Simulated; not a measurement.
# Dielectric response of CaF2 (111) films, part 3 of 3

How well do thin fluorite CaF2 (111) films screen a perpendicular field?

Plane-wave DFT, PBE, built-in PAW (the session's first sound run).

So far, equivalent conductor thickness p/(ε₀AE) (Å): step 5 (response with the atoms held, 6 atoms, units 2) 3.75; step 12 (9 atoms, units 3) 5.55; step 15 (9 atoms, units 3, ions relaxed) 9.15; step 19 (15 atoms, units 5) 9.14; step 22 (15 atoms, units 5, ions relaxed) 14.9.

## (26) Band edges against the vacuum, levels PBE

This step: plane-wave DFT, PBE, built-in PAW; band edges against the vacuum, bulk levels by PBE.

System of this step: CaF2 (111), 5 units. The cell holds 15 atoms: 10 F and 5 Ca. Its edges and angles: a = 3.861 Å, b = 3.861 Å, c = 32.185 Å, α = 90.0°, β = 90.0°, γ = 120.0°. It derives from CaF2 (fluorite CaF2). Vacuum lies along c.

The averaged potential in the middle of the thickest slab ties the bulk's levels to the vacuum level.

Contents of align.yaml:

```yaml
surface:
  bulk: { run: bulk.run }
  slab: { run: rel5.run, axis: 3 }
  face: plus
  period: 3.15233
```

Command:

```console
> dft align-bands align.yaml -- --threads 4 --pin off
```

Run time: 2.6 s. Hardware: 4 threads of Arm Neoverse V1, shared host.

Numbers from this step:

- ionisation energy: 8.108 eV
- electron affinity: 0.8004 eV
- slab level shift: -0.03939 eV

Check by hand: ionisation energy less affinity, 8.11 − (0.80) = 7.31 eV, is the bulk gap at this level.

The program warns that the averaged potential varies by 0.21 eV in the slab's middle, which these edges carry as an error.

## (27) The bulk with HSE06

This step: plane-wave DFT, HSE06, built-in PAW.

System of this step: fluorite CaF2. It takes space group Fm-3m (No. 225, cubic). The conventional cell has a = 5.460 Å, b = 5.460 Å, c = 5.460 Å, α = 90.00°, β = 90.00°, γ = 90.00°. Nearest to Ca lie 8 F at 2.36 Å. Nearest to F lie 4 Ca at 2.36 Å. Farther neighbours and most contacts between anions are not listed.

A hybrid functional removes part of the gap error, and is affordable in the small bulk cell.

Contents of input.yaml:

```yaml
crystal:
  lattice:
    - [0.0, 2.73, 2.73]
    - [2.73, 0.0, 2.73]
    - [2.73, 2.73, 0.0]
  atoms:
    - { symbol: Ca, position: [0.0, 0.0, 0.0] }
    - { symbol: F, position: [0.25, 0.25, 0.25] }
    - { symbol: F, position: [0.75, 0.75, 0.75] }
kpoints:
  mp_grid: { grid: [6, 6, 6] }
hamiltonian:
  xc: hse06
scf:
  occupations: { method: fixed }
  convergence: { dr2_threshold: 1.0e-08 }
output:
  eigenvalues: true
checkpoint:
  write: bulk-hse.run
  compress: false
  write_wavefunctions: false
```

Command:

```console
> dft run input.yaml --threads 4 --pin off --max-ram 12288MiB --backend cpu --events-out ev --progress --plain --runs-dir out
```

The job ended after 5.1 s (4 threads; peak memory 1.1 GiB).

Numbers from this step:

* gap on the k-mesh: 9.376 eV

The gap is 9.38 eV.

## (28) Band edges against the vacuum, levels HSE06

This step: plane-wave DFT, PBE, built-in PAW; band edges against the vacuum, bulk levels by HSE06.

System of this step: CaF2 (111), 5 units. The cell holds 15 atoms: 10 F and 5 Ca. Cell: a = 3.861 Å, b = 3.861 Å, c = 32.185 Å, α = 90.0°, β = 90.0°, γ = 120.0°. It derives from CaF2 (fluorite CaF2). Vacuum lies along c.

The same line-up with the hybrid's levels.

Contents of align.yaml:

```yaml
surface:
  bulk: { run: bulk.run, levels_from: { run: bulk-hse.run } }
  slab: { run: rel5.run, axis: 3 }
  face: plus
  period: 3.15233
```

Command:

```console
> dft align-bands align.yaml -- --threads 4 --pin off
```

Wall time 0.09 s (4 threads).

This step gave:

```yaml
ionisation_energy: 9.719 eV
electron_affinity: 0.3427 eV
```

Check by hand: ionisation energy less affinity, 9.72 − (0.34) = 9.38 eV, is the bulk gap at this level.

The program warns that the averaged potential varies by 0.21 eV in the slab's middle, which these edges carry as an error.

## (29) The same run with other settings: basis.xc_grid = 4

This step: plane-wave DFT, PBE, built-in PAW.

System of this step: CaF2 (111), 2 units. The cell holds 6 atoms: 4 F and 2 Ca. Cell: a = 3.861 Å, b = 3.861 Å, c = 22.728 Å, α = 90.0°, β = 90.0°, γ = 120.0°. It derives from CaF2 (fluorite CaF2). Vacuum lies along c.

A run with a changed input: it repeats the earlier run at 0.1 V/Å, 2 units with basis.xc_grid to 4.

Contents of input.yaml:

```yaml
crystal:
  lattice:
    - [3.8608030283, -2.9e-09, 0.0]
    - [-1.9304015116, 3.3435535029, 0.0]
    - [0.0, 0.0, 22.7284987047]
  atoms:
    - { symbol: F, position: [0.6666666667, 0.3333333333, 0.3935778044] }
    - { symbol: Ca, position: [0.3333333333, 0.6666666667, 0.4299850727] }
    - { symbol: F, position: [0.0, 0.0, 0.4659356524] }
    - { symbol: F, position: [0.3333333333, 0.6666666667, 0.5340643444] }
    - { symbol: Ca, position: [0.0, 0.0, 0.5700149295] }
    - { symbol: F, position: [0.6666666667, 0.3333333333, 0.6064221966] }
kpoints:
  mp_grid: { grid: [12, 12, 1] }
hamiltonian:
  xc: pbe
scf:
  occupations: { method: fixed }
  convergence: { dr2_threshold: 1.0e-10 }
efield:
  axis: 3
  dipole_correction: true
  ramp_position: 0.9422
  ramp_width: 0.1155
  amplitude: 0.1
output:
  write_potential: true
  write_density: true
  volumetric_format: npy
basis:
  xc_grid: 4
```

Command:

```console
> dft run input.yaml --threads 4 --pin off --max-ram 12288MiB --backend cpu --events-out ev --progress --plain --runs-dir out
```

Wall time 6.9 s (4 threads); peak memory 0.82 GiB; 27 s of CPU time.

Numbers from this step:

```yaml
gap_on_the_k_mesh: 6.495 eV
dipole_along_the_normal: 0.02678 e·Å
```

```
                     quantity  this run  earlier run  difference
dipole along the normal (e·Å)   0.02678      0.02678      2.5e-6
       gap on the k-mesh (eV)     6.495        6.496     -0.0010
```

Nothing in the table moves by 0.01 in its unit (for the dipole 0.5 % and 5e-5 e·Å).

## (30) A changed input

This step: plane-wave DFT, PBE, built-in PAW, but for the change named below.

Another changed input: it repeats the earlier run at 0.1 V/Å, 2 units with magnetization to spin_polarized: true.

input.yaml, the sections that differ from step 29:

```yaml
crystal:
  lattice:
    - [3.8608030283, -2.9e-09, 0.0]
    - [-1.9304015116, 3.3435535029, 0.0]
    - [0.0, 0.0, 22.7284987047]
  atoms:
    - { symbol: F, position: [0.6666666667, 0.3333333333, 0.3935778044], spin: 1.0 }
    - { symbol: Ca, position: [0.3333333333, 0.6666666667, 0.4299850727], spin: 1.0 }
    - { symbol: F, position: [0.0, 0.0, 0.4659356524], spin: 1.0 }
    - { symbol: F, position: [0.3333333333, 0.6666666667, 0.5340643444], spin: 3.0 }
    - { symbol: Ca, position: [0.0, 0.0, 0.5700149295], spin: 1.0 }
    - { symbol: F, position: [0.6666666667, 0.3333333333, 0.6064221966], spin: 2.0 }
magnetization:
  spin_polarized: true
# kpoints, hamiltonian, scf, efield, output: as in step 29
# basis: removed
```

The job ended after 0.05 s (4 threads; peak memory 0.078 GiB).

The input was rejected at the start.

The program's message: “Error: inconsistent input (scf.occupations.method, magnetization): a σ = 0 step fill (method: fixed, or a smearing width below the step floor) with no hard lock on the total moment puts the same N_el/ …”

## (31) Summary of results

```yaml
electronic_eps_from_the_thickness_series: 2.26
static_eps_from_the_thickness_series: 9.15
local_electronic_eps_middle_of_5_units: 2.26
ionisation_energy_levels_by_pbe: 8.11 eV
electron_affinity_levels_by_pbe: 0.800 eV
ionisation_energy_levels_by_hse06: 9.72 eV
electron_affinity_levels_by_hse06: 0.343 eV
```

The films give an electronic ε of 2.26 and a static ε of 9.15. The slope of the series and the field inside the thickest film give 2.26 and 2.26, in agreement. Ions raise ε from 2.26 to 9.15. HSE06 levels deepen the valence edge by 1.61 eV on the same PBE surface dipole. The alignment warns that the averaged potential still varies by 0.21 eV in the slab's middle, which the band edges carry as an error. The in-plane lattice constants are held at typed bulk values. Semilocal functionals tend to overestimate the electronic ε a little.

Comparison with the measured values:

| quantity | measured | PBE, slope of the films |
| --- | --- | --- |
| static dielectric constant (real relative permittivity at 29.25 GHz, 15 K) | 6.483 | 9.15 (+41.1 %) |

Measured values from arxiv:1209.0110 (2012).

Verdict: The static dielectric constant is off by +41.1 %: a clear miss. The grades are ours: good and fair within 10 and 25 % for the static dielectric constant. For static dielectric constant the calculation has a static lattice, without zero-point motion or thermal motion (measured at up to 15 K).

[Logs are printed without paths, hosts, clocks, repeated set-up lines and the standing remarks that a program may print on its own settings, such as how far it seeks lower states.]

[Hosts, paths, dates, database ids (printed as entryN), source tags and the programs' standing remarks are cut or masked in the printed files.]

[Maps of the electrostatic potential energy from the program leave out the sawtooth potential of an applied field or a dipole correction, so their vacuum need not be flat; planar profiles and work functions include it.]
